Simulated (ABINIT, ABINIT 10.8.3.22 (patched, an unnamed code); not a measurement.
# A GW chain in ABINIT: SrCl2 (Fm-3m)

Wanted: ground state, empty states, screening and self-energy for SrCl2 (Fm-3m).

Main program and level: ABINIT 10.8.3.22 (patched build); PBE and many-body steps on it, plane waves.

## 1. Set-up

It takes space group Fm-3m (No. 225, cubic). Conventional cell: a = 6.977 Å, b = 6.977 Å, c = 6.977 Å, α = 90.00°, β = 90.00°, γ = 90.00°. Nearest to Sr lie 8 Cl at 3.02 Å. Nearest to Cl lie 4 Sr at 3.02 Å. Farther neighbours and most contacts between anions are not listed.

The cell and positions come from the Crystallography Open Database and are kept as given unless a step says otherwise.

## 2. Ground state

This step: ABINIT 10.8.3.22 (patched build); DFT, PBE, plane waves, norm-conserving pseudopotentials.

The ground-state density comes first.

The input, run.abi:

```
acell 3*1.0 Angstrom
rprim 
  -0.000000000000 3.488350000000 3.488350000000
  3.488350000000 -0.000000000000 3.488350000000
  3.488350000000 3.488350000000 -0.000000000000
ntypat 2
znucl 38 17
natom 3
typat 1 2 2
xred 
  0.000000000000 0.000000000000 0.000000000000
  0.250000000000 0.250000000000 0.250000000000
  0.750000000000 0.750000000000 0.750000000000
pp_dirpath "pseudos"
pseudos "Sr.upf, Cl.upf"
ecut 28
ngkpt 6 6 6
nshiftk 1
shiftk 0 0 0
kptopt 1
chksymbreak 0
nband 17
occopt 1
tolvrs 1e-10
nstep 60
prtwf 0
optforces 0
optstress 0
indata_prefix "in"
outdata_prefix "out"
tmpdata_prefix "tmp"
```

On the command line:

```console
> abinit run.abi > log
```

Numbers of over 12 decimals in the logs are rounded to 6 here.

The log of the run:

```text
.Version 10.8.3.22 of ABINIT. v10.8.2 released Aug 2026.

 Symmetries : space group Fm -3 m (#225); Bravais cF (face-center cubic)
================================================================================
 Values of the parameters that define the memory need of the present run
     intxc =       0    ionmov =       0      iscf =       7    lmnmax =       6
     lnmax =       6     mgfft =      48  mpssoang =       3    mqgrid =    3001
     natom =       3  nloc_mem =       1    nspden =       1   nspinor =       1
    nsppol =       1      nsym =      48    n1xccc =    2501    ntypat =       2
    occopt =       1   xclevel =       2
-    mband =          17        mffmem =           1         mkmem =          16
       mpw =        4087          nfft =      110592          nkpt =          16
================================================================================
  Rough estimation (10% accuracy) of disk space for files :
================================================================================

--------------------------------------------------------------------------------
------------- Echo of variables that govern the present computation ------------
--------------------------------------------------------------------------------
 -outvars: echo values of preprocessed input variables --------
            acell      1.8897261259E+00  1.8897261259E+00  1.8897261259E+00 Bohr

      chksymbreak           0
             ecut      2.80000000E+01 Hartree
-          fftalg         112

              ixc     -101130
              kpt      0.00000000E+00  0.00000000E+00  0.00000000E+00
                       1.66666667E-01  0.00000000E+00  0.00000000E+00
                       3.33333333E-01  0.00000000E+00  0.00000000E+00
                       5.00000000E-01  0.00000000E+00  0.00000000E+00
                       1.66666667E-01  1.66666667E-01  0.00000000E+00
                       3.33333333E-01  1.66666667E-01  0.00000000E+00
                       5.00000000E-01  1.66666667E-01  0.00000000E+00
                      -3.33333333E-01  1.66666667E-01  0.00000000E+00
                      -1.66666667E-01  1.66666667E-01  0.00000000E+00
   [... 5 further rows ...]
                      -3.33333333E-01  3.33333333E-01  1.66666667E-01
                      -3.33333333E-01  5.00000000E-01  1.66666667E-01
         kptrlatt        6    0    0      0    6    0      0    0    6
          kptrlen      5.59351966E+01
P           mkmem          16
            natom           3
            nband          17
            ngfft          48      48      48
             nkpt          16
            nstep          60
             nsym          48
           ntypat           2
              occ      2.000000  2.000000  2.000000  2.000000  2.000000  2.000000
                       2.000000  2.000000  2.000000  2.000000  2.000000  2.000000
                       0.000000  0.000000  0.000000  0.000000  0.000000
        optforces           0
        optstress           0
            prtwf           0
            rprim     -0.0000000000E+00  3.4883500000E+00  3.4883500000E+00
[...]
spgroup         225

           tolvrs      1.00000000E-10

             xred      0.0000000000E+00  0.0000000000E+00  0.0000000000E+00
[...]
znucl       38.00000   17.00000

================================================================================

 chkinp: Checking input parameters for consistency.

================================================================================
== DATASET  1 ==================================================================
-   mpi_nproc: 1, omp_nthreads: -1 (-1 if OMP is not activated)

--- !DatasetInfo
iteration_state: {dtset: 1, }
dimensions: {natom: 3, nkpt: 16, mband: 17, nsppol: 1, nspinor: 1, nspden: 1, mpw: 4087, }
cutoff_energies: {ecut:  28.0, pawecutdg:  -1.0, }
electrons: {nelect:   2.40000000E+01, charge:   0.00000000E+00, occopt:   1.00000000E+00, tsmear:   1.00000000E-02, }

 Real(R)+Recip(G) space primitive vectors, cartesian coordinates (Bohr,Bohr^-1):
 R(1)=  0.0000000  6.5920261  6.5920261  G(1)= -0.0758492  0.0758492  0.0758492
 R(2)=  6.5920261  0.0000000  6.5920261  G(2)=  0.0758492 -0.0758492  0.0758492
 R(3)=  6.5920261  6.5920261  0.0000000  G(3)=  0.0758492  0.0758492 -0.0758492
 Unit cell volume ucvol=  5.7291047E+02 bohr^3
 Angles (23,13,12)=  6.00000000E+01  6.00000000E+01  6.00000000E+01 degrees

 getcut: wavevector=  0.0000  0.0000  0.0000  ngfft=  48  48  48
         ecut(hartree)=     28.000   => boxcut(ratio)=   2.16154

--- Pseudopotential description ------------------------------------------------
- Sr Generated using ONCVPSP code by D. R. Hamann
- 38.00000  10.00000  171031                  znucl, zion, pspdat
12 -101130 2 -1 1834                          pspcod,pspxc,lmax,lloc,mmax
     nproj     2     2     2
  pspatm : epsatm=   12.84204793
         --- l  ekb(1:nproj) -->
[...]
pspatm: atomic psp has been read  and splines computed

- Cl Generated using ONCVPSP code by D. R. Hamann
- 17.00000   7.00000  171031                  znucl, zion, pspdat
12 -101130 2 -1 1028                          pspcod,pspxc,lmax,lloc,mmax
     nproj     2     2     2
  pspatm : epsatm=    9.12776517
         --- l  ekb(1:nproj) -->
[...]
pspatm: atomic psp has been read  and splines computed

   7.46341878E+02                                ecore*ucvol(ha*bohr**3)
--------------------------------------------------------------------------------

_setup2: Arith. and geom. avg. npw (full set) are    4056.921    4056.900

================================================================================

--- !BeginCycle
iteration_state: {dtset: 1, }
solver: {iscf: 7, nstep: 60, nline: 4, wfoptalg: 0, }
tolerances: {tolvrs: 1.00E-10, }

     iter   Etot(hartree)      deltaE(h)  residm     vres2
 ETOT  1  -67.274732836100    -6.727E+01 3.901E-02 1.042E+02
 ETOT  2  -67.304465238044    -2.973E-02 5.773E-03 1.264E+01
 ETOT  3  -67.306500165254    -2.035E-03 2.280E-03 5.185E-01
 ETOT  4  -67.306519931808    -1.977E-05 1.361E-03 6.038E-02
 ETOT  5  -67.306521191953    -1.260E-06 3.411E-03 4.551E-03
 ETOT  6  -67.306521315693    -1.237E-07 5.230E-04 1.119E-04
 ETOT  7  -67.306521320030    -4.337E-09 4.380E-04 7.238E-07
 ETOT  8  -67.306521320071    -4.168E-11 1.900E-04 1.666E-08
 ETOT  9  -67.306521320069     2.487E-12 8.692E-05 1.686E-10
 ETOT 10  -67.306521320070    -1.336E-12 6.303E-05 1.799E-12

 At SCF step   10       vres2   =  1.80E-12 < tolvrs=  1.00E-10 =>converged.

--- !ResultsGS
iteration_state: {dtset: 1, }
comment   : Summary of ground state results
lattice_vectors:
- [ -0.0000000,   6.5920261,   6.5920261, ]
- [  6.5920261,  -0.0000000,   6.5920261, ]
- [  6.5920261,   6.5920261,  -0.0000000, ]
lattice_lengths: [   9.32253,    9.32253,    9.32253, ]
lattice_angles: [ 60.000,  60.000,  60.000, ] # degrees, (23, 13, 12)
lattice_volume:   5.7291047E+02
convergence: {deltae: -1.336E-12, res2:  1.799E-12, residm:  6.303E-05, diffor:  0.000E+00, }
etotal    :  -6.73065213E+01
entropy   :   0.00000000E+00
fermie    :   6.12810147E-02
cartesian_stress_tensor: null
pressure_GPa: null
xred      :
- [  0.0000E+00,   0.0000E+00,   0.0000E+00, Sr]
- [  2.5000E-01,   2.5000E-01,   2.5000E-01, Cl]
- [  7.5000E-01,   7.5000E-01,   7.5000E-01, Cl]
cartesian_forces: null
force_length_stats: {min: null, max: null, mean: null, }

 Integrated electronic density in atomic spheres:
 ------------------------------------------------
 Atom  Sphere_radius  Integrated_density
[...]
2        2.00000          5.12424954
    3        2.00000          5.12424954
================================================================================

 ----iterations are completed or convergence reached----

 Mean square residual over all n,k,spin=   59.474E-08; max=  63.027E-06
 reduced coordinates (array xred) for    3 atoms
       0.000000000000      0.000000000000      0.000000000000
       0.250000000000      0.250000000000      0.250000000000
       0.750000000000      0.750000000000      0.750000000000
 rms dE/dt=  0.0000E+00; max dE/dt=  0.0000E+00; dE/dt below (all hartree)
    1       0.000000000000      0.000000000000      0.000000000000
    2       0.000000000000      0.000000000000      0.000000000000
    3       0.000000000000      0.000000000000      0.000000000000

 cartesian coordinates (angstrom) at end:
    1      0.000000     0.000000     0.000000
    2      1.744175     1.744175     1.744175
    3      5.232525     5.232525     5.232525
 length scales=  1.889726125908  1.889726125908  1.889726125908 bohr
              =  1.000000000000  1.000000000000  1.000000000000 angstroms
 prteigrs : about to open file out_EIG
 Fermi (or HOMO) energy (hartree) =   0.06128   Average Vxc (hartree)=  -0.31029
 Eigenvalues (hartree) for nkpt=  16  k points:
 kpt#   1, nband= 17, wtk=  0.00463, kpt=  0.0000  0.0000  0.0000 (reduced coord)
  -1.14545   -0.48351   -0.48351   -0.48351   -0.42746   -0.39632   -0.01649   -0.01649
  -0.01649    0.04900    0.04900    0.04900    0.25763    0.28575    0.28575    0.39110
   0.39111
 prteigrs : prtvol=0 or 1, do not print more k-points.

--- !EnergyTerms
iteration_state     : {dtset: 1, }
comment             : Components of total free energy in Hartree
kinetic             :  2.03871203322830E+01
hartree             :  1.16834237510161E+01
xc                  : -1.74262113319001E+01
Ewald energy        : -4.69938437862011E+01
psp_core            :  1.30271992188222E+00
local_psp           : -4.57380997932165E+01
non_local_psp       :  9.47836958606617E+00
total_energy        : -6.73065213200702E+01
total_energy_eV     : -1.83150374851379E+03
band_energy         : -6.66586340283662E+00

== END DATASET(S) ==============================================================
================================================================================

 -outvars: echo values of variables after computation  --------
           etotal     -6.7306521320E+01
            nband          17
             nkpt          16
          spgroup         225
 [... the other variables as echoed above ...]

 Calculation completed.
```

The job ended after 39 s (1 MPI rank of Arm Neoverse V1, shared host; peak memory 0.1 GiB).

This step gave:

```yaml
total_energy: -1831.5037 eV
gap: 5.343 eV
k_of_the_valence_top: 0.5, 0.5, 0
k_of_the_conduction_bottom: 0, 0, 0
least_direct_gap: 5.512 eV
```

The gap is indirect, with the least direct gap 0.17 eV higher.

## 3. Bands along the symmetry lines

Levels along a band path, at the cheap level, show where the edges lie and whether the meshes to come will hold them.

The input, run.abi:

```
acell 3*1.0 Angstrom
rprim 
  -0.000000000000 3.488350000000 3.488350000000
  3.488350000000 -0.000000000000 3.488350000000
  3.488350000000 3.488350000000 -0.000000000000
ntypat 2
znucl 38 17
natom 3
typat 1 2 2
xred 
  0.000000000000 0.000000000000 0.000000000000
  0.250000000000 0.250000000000 0.250000000000
  0.750000000000 0.750000000000 0.750000000000
pp_dirpath "pseudos"
pseudos "Sr.upf, Cl.upf"
ecut 28
iscf -2
irdden 1
kptopt 0
nkpt 50
kpt 
  0.00000000 0.00000000 0.00000000
  0.06250000 0.00000000 0.06250000
  0.12500000 0.00000000 0.12500000
  0.18750000 0.00000000 0.18750000
  0.25000000 0.00000000 0.25000000
  0.31250000 0.00000000 0.31250000
  0.37500000 0.00000000 0.37500000
  0.43750000 0.00000000 0.43750000
  0.50000000 0.00000000 0.50000000
  0.51562500 0.03125000 0.51562500
  0.53125000 0.06250000 0.53125000
  0.54687500 0.09375000 0.54687500
  0.56250000 0.12500000 0.56250000
  0.57812500 0.15625000 0.57812500
  0.59375000 0.18750000 0.59375000
  0.60937500 0.21875000 0.60937500
  0.62500000 0.25000000 0.62500000
  0.37500000 0.37500000 0.75000000
  0.32812500 0.32812500 0.65625000
  0.28125000 0.28125000 0.56250000
  0.23437500 0.23437500 0.46875000
  0.18750000 0.18750000 0.37500000
  0.14062500 0.14062500 0.28125000
  0.09375000 0.09375000 0.18750000
  0.04687500 0.04687500 0.09375000
  0.00000000 0.00000000 0.00000000
  0.06250000 0.06250000 0.06250000
  0.12500000 0.12500000 0.12500000
  0.18750000 0.18750000 0.18750000
  0.25000000 0.25000000 0.25000000
  0.31250000 0.31250000 0.31250000
  0.37500000 0.37500000 0.37500000
  0.43750000 0.43750000 0.43750000
  0.50000000 0.50000000 0.50000000
  0.50000000 0.46875000 0.53125000
  0.50000000 0.43750000 0.56250000
  0.50000000 0.40625000 0.59375000
  0.50000000 0.37500000 0.62500000
  0.50000000 0.34375000 0.65625000
  0.50000000 0.31250000 0.68750000
  0.50000000 0.28125000 0.71875000
  0.50000000 0.25000000 0.75000000
  0.50000000 0.21875000 0.71875000
  0.50000000 0.18750000 0.68750000
  0.50000000 0.15625000 0.65625000
  0.50000000 0.12500000 0.62500000
  0.50000000 0.09375000 0.59375000
  0.50000000 0.06250000 0.56250000
  0.50000000 0.03125000 0.53125000
  0.50000000 0.00000000 0.50000000
istwfk *1
nband 19
nbdbuf 2
tolwfr 1e-08
nstep 40
prtwf 0
prtvol 0
indata_prefix "in"
outdata_prefix "out"
tmpdata_prefix "tmp"
```

On the command line:

```console
> abinit run.abi > log
```

The log of the run:

```text
.Version 10.8.3.22 of ABINIT. v10.8.2 released Aug 2026.

 Symmetries : space group Fm -3 m (#225); Bravais cF (face-center cubic)
[... echo of the input left out ...]
== DATASET  1 ==================================================================
-   mpi_nproc: 1, omp_nthreads: -1 (-1 if OMP is not activated)

--- !DatasetInfo
iteration_state: {dtset: 1, }
dimensions: {natom: 3, nkpt: 50, mband: 19, nsppol: 1, nspinor: 1, nspden: 1, mpw: 4088, }
cutoff_energies: {ecut:  28.0, pawecutdg:  -1.0, }
electrons: {nelect:   2.40000000E+01, charge:   0.00000000E+00, occopt:   1.00000000E+00, tsmear:   1.00000000E-02, }

 Real(R)+Recip(G) space primitive vectors, cartesian coordinates (Bohr,Bohr^-1):
 R(1)=  0.0000000  6.5920261  6.5920261  G(1)= -0.0758492  0.0758492  0.0758492
 R(2)=  6.5920261  0.0000000  6.5920261  G(2)=  0.0758492 -0.0758492  0.0758492
 R(3)=  6.5920261  6.5920261  0.0000000  G(3)=  0.0758492  0.0758492 -0.0758492
 Unit cell volume ucvol=  5.7291047E+02 bohr^3
 Angles (23,13,12)=  6.00000000E+01  6.00000000E+01  6.00000000E+01 degrees

 getcut: wavevector=  0.0000  0.0000  0.0000  ngfft=  48  48  48
         ecut(hartree)=     28.000   => boxcut(ratio)=   2.16154

--- Pseudopotential description ------------------------------------------------
- Sr Generated using ONCVPSP code by D. R. Hamann
- 38.00000  10.00000  171031                  znucl, zion, pspdat
12 -101130 2 -1 1834                          pspcod,pspxc,lmax,lloc,mmax
     nproj     2     2     2
  pspatm : epsatm=   12.84204793
         --- l  ekb(1:nproj) -->
             0    9.951127    1.027824
             1    7.382610    1.665143
             2    4.168853    0.950057
 pspatm: atomic psp has been read  and splines computed

- Cl Generated using ONCVPSP code by D. R. Hamann
- 17.00000   7.00000  171031                  znucl, zion, pspdat
12 -101130 2 -1 1028                          pspcod,pspxc,lmax,lloc,mmax
     nproj     2     2     2
  pspatm : epsatm=    9.12776517
         --- l  ekb(1:nproj) -->
[...]
pspatm: atomic psp has been read  and splines computed

--------------------------------------------------------------------------------

================================================================================
 prteigrs : about to open file out_EIG
 Non-SCF case, kpt    1 (  0.00000  0.00000  0.00000), residuals and eigenvalues=
  3.02E-09  1.38E-09  2.24E-09  4.09E-09  2.96E-09  7.20E-09  3.93E-09  4.65E-09
  7.03E-09  3.68E-09  5.10E-09  4.60E-09  7.50E-09  7.63E-09  8.44E-09  3.04E-09
[...]
-1.1454E+00 -4.8351E-01 -4.8351E-01 -4.8351E-01 -4.2746E-01 -3.9632E-01
 -1.6493E-02 -1.6493E-02 -1.6493E-02  4.9003E-02  4.9003E-02  4.9003E-02
  2.5763E-01  2.8575E-01  2.8575E-01  3.9110E-01  3.9110E-01  3.9110E-01
  4.0439E-01
 Non-SCF case, kpt    2 (  0.06250  0.00000  0.06250), residuals and eigenvalues=
  3.52E-09  2.57E-09  1.39E-09  3.44E-09  3.98E-09  3.94E-09  3.99E-09  6.65E-09
[...]
4.0269E-01
 Non-SCF case, kpt    3 (  0.12500  0.00000  0.12500), residuals and eigenvalues=
[...]
3.9719E-01
[...]
Non-SCF case, kpt   49 (  0.50000  0.03125  0.53125), residuals and eigenvalues=
[...]
4.2664E-01
 Non-SCF case, kpt   50 (  0.50000  0.00000  0.50000), residuals and eigenvalues=
[...]
-3.9631E-02 -7.4484E-03 -7.4484E-03  4.6723E-02  4.6723E-02  6.1281E-02
  2.6384E-01  3.2051E-01  3.4190E-01  3.5597E-01  3.5597E-01  3.7894E-01
  4.2819E-01

--- !ResultsGS
iteration_state: {dtset: 1, }
comment   : Summary of ground state results
lattice_vectors:
- [ -0.0000000,   6.5920261,   6.5920261, ]
- [  6.5920261,  -0.0000000,   6.5920261, ]
- [  6.5920261,   6.5920261,  -0.0000000, ]
lattice_lengths: [   9.32253,    9.32253,    9.32253, ]
lattice_angles: [ 60.000,  60.000,  60.000, ] # degrees, (23, 13, 12)
lattice_volume:   5.7291047E+02
convergence: {deltae:  0.000E+00, res2:  0.000E+00, residm:  9.997E-09, diffor:  0.000E+00, }
etotal    :  -6.73065213E+01
entropy   :   0.00000000E+00
fermie    :   6.12810147E-02
cartesian_stress_tensor: null
pressure_GPa: null
xred      :
- [  0.0000E+00,   0.0000E+00,   0.0000E+00, Sr]
- [  2.5000E-01,   2.5000E-01,   2.5000E-01, Cl]
- [  7.5000E-01,   7.5000E-01,   7.5000E-01, Cl]
cartesian_forces: null
force_length_stats: {min: null, max: null, mean: null, }

 Integrated electronic density in atomic spheres:
 ------------------------------------------------
 Atom  Sphere_radius  Integrated_density
[...]
================================================================================

 ----iterations are completed or convergence reached----

 Mean square residual over all n,k,spin=   53.254E-10; max=  99.974E-10
 reduced coordinates (array xred) for    3 atoms
[...]
cartesian coordinates (angstrom) at end:
    1      0.000000     0.000000     0.000000
    2      1.744175     1.744175     1.744175
    3      5.232525     5.232525     5.232525
 length scales=  1.889726125908  1.889726125908  1.889726125908 bohr
              =  1.000000000000  1.000000000000  1.000000000000 angstroms
 prteigrs : about to open file out_EIG
 Eigenvalues (hartree) for nkpt=  50  k points:
 kpt#   1, nband= 19, wtk=  1.00000, kpt=  0.0000  0.0000  0.0000 (reduced coord)
[...]
kpt#   2, nband= 19, wtk=  1.00000, kpt=  0.0625  0.0000  0.0625 (reduced coord)
[...]
kpt#   3, nband= 19, wtk=  1.00000, kpt=  0.1250  0.0000  0.1250 (reduced coord)
[...]
kpt#  49, nband= 19, wtk=  1.00000, kpt=  0.5000  0.0313  0.5313 (reduced coord)
[...]
0.35613    0.38222    0.42664
 kpt#  50, nband= 19, wtk=  1.00000, kpt=  0.5000  0.0000  0.5000 (reduced coord)
  -1.14529   -0.49651   -0.48474   -0.48474   -0.40740   -0.39933   -0.03963   -0.00745
  -0.00745    0.04672    0.04672    0.06128    0.26384    0.32051    0.34190    0.35597
   0.35597    0.37894    0.42819

== END DATASET(S) ==============================================================
================================================================================

 -outvars: echo values of variables after computation  --------
            nband          19
             nkpt          50
          spgroup         225
 [... the other variables as echoed above ...]

 Calculation completed.
```

Elapsed: 75 s, on 1 MPI rank; peak memory 0.13 GiB.

This step gave:

* gap: 5.343 eV
* k of the valence top: 0.5, 0, 0.5
* k of the conduction bottom: 0, 0, 0
* least direct gap: 5.512 eV

The gap is 5.343 eV, as in the run before at this level.

The electronic bands at the labelled points (eV, zero at the top of the highest filled band):

| point | band 9 | band 10 | band 11 | band 12 | band 13 | band 14 | band 15 | band 16 |
| --- | --- | --- | --- | --- | --- | --- | --- | --- |
| Γ | -2.12 | -0.33 | -0.33 | -0.33 | 5.34 | 6.11 | 6.11 | 8.97 |
| halfway | -1.72 | -1.19 | -0.33 | -0.33 | 6.06 | 6.67 | 6.79 | 8.09 |
| X | -1.87 | -0.40 | -0.40 | 0.00 | 5.51 | 7.05 | 7.64 | 8.02 |
| halfway | -1.83 | -0.48 | -0.43 | -0.03 | 5.65 | 7.07 | 7.55 | 7.75 |
| U | -1.71 | -0.71 | -0.53 | -0.11 | 5.96 | 7.14 | 7.35 | 7.60 |
| jump to K | -1.71 | -0.71 | -0.53 | -0.11 | 5.96 | 7.14 | 7.35 | 7.60 |
| halfway | -1.43 | -1.31 | -0.96 | -0.30 | 6.39 | 6.66 | 6.72 | 8.09 |
| Γ | -2.12 | -0.33 | -0.33 | -0.33 | 5.34 | 6.11 | 6.11 | 8.97 |
| halfway | -1.75 | -0.92 | -0.64 | -0.64 | 6.45 | 6.50 | 6.50 | 7.78 |
| L | -1.49 | -1.31 | -1.04 | -1.04 | 6.73 | 6.73 | 7.53 | 7.85 |
| halfway | -1.39 | -1.15 | -0.55 | -0.53 | 6.33 | 6.94 | 7.40 | 7.73 |
| W | -1.21 | -1.21 | -0.31 | -0.10 | 6.24 | 7.02 | 7.23 | 7.23 |
| halfway | -1.69 | -0.65 | -0.36 | -0.04 | 5.79 | 7.09 | 7.43 | 7.58 |
| X | -1.87 | -0.40 | -0.40 | 0.00 | 5.51 | 7.05 | 7.64 | 8.02 |

[end of part 1 of 2]

[Paths, hosts, dates, memory and timing lines, banners, echoed tables and standing remarks are left out of the program output.]

[Logs are printed without paths, hosts, clocks, repeated set-up lines and the standing remarks that a program may print on its own settings, such as how far it seeks lower states.]

[Runs of the session that timed out or met a known fault of the program may be left out.]

[Hosts, paths, dates, database ids (printed as entryN), source tags and the programs' standing remarks are cut or masked in the printed files.]

[G0W0 gaps are taken among the corrected bands and points alone; a level outside them can change the order at an edge.]

[Where the unnamed code stands beside ABINIT at settings called matched, ABINIT's density can come from a denser mesh and the files from another edition; pairs whose starting gaps differed by over 0.03 eV were left out, so agreement reads better than it is.]
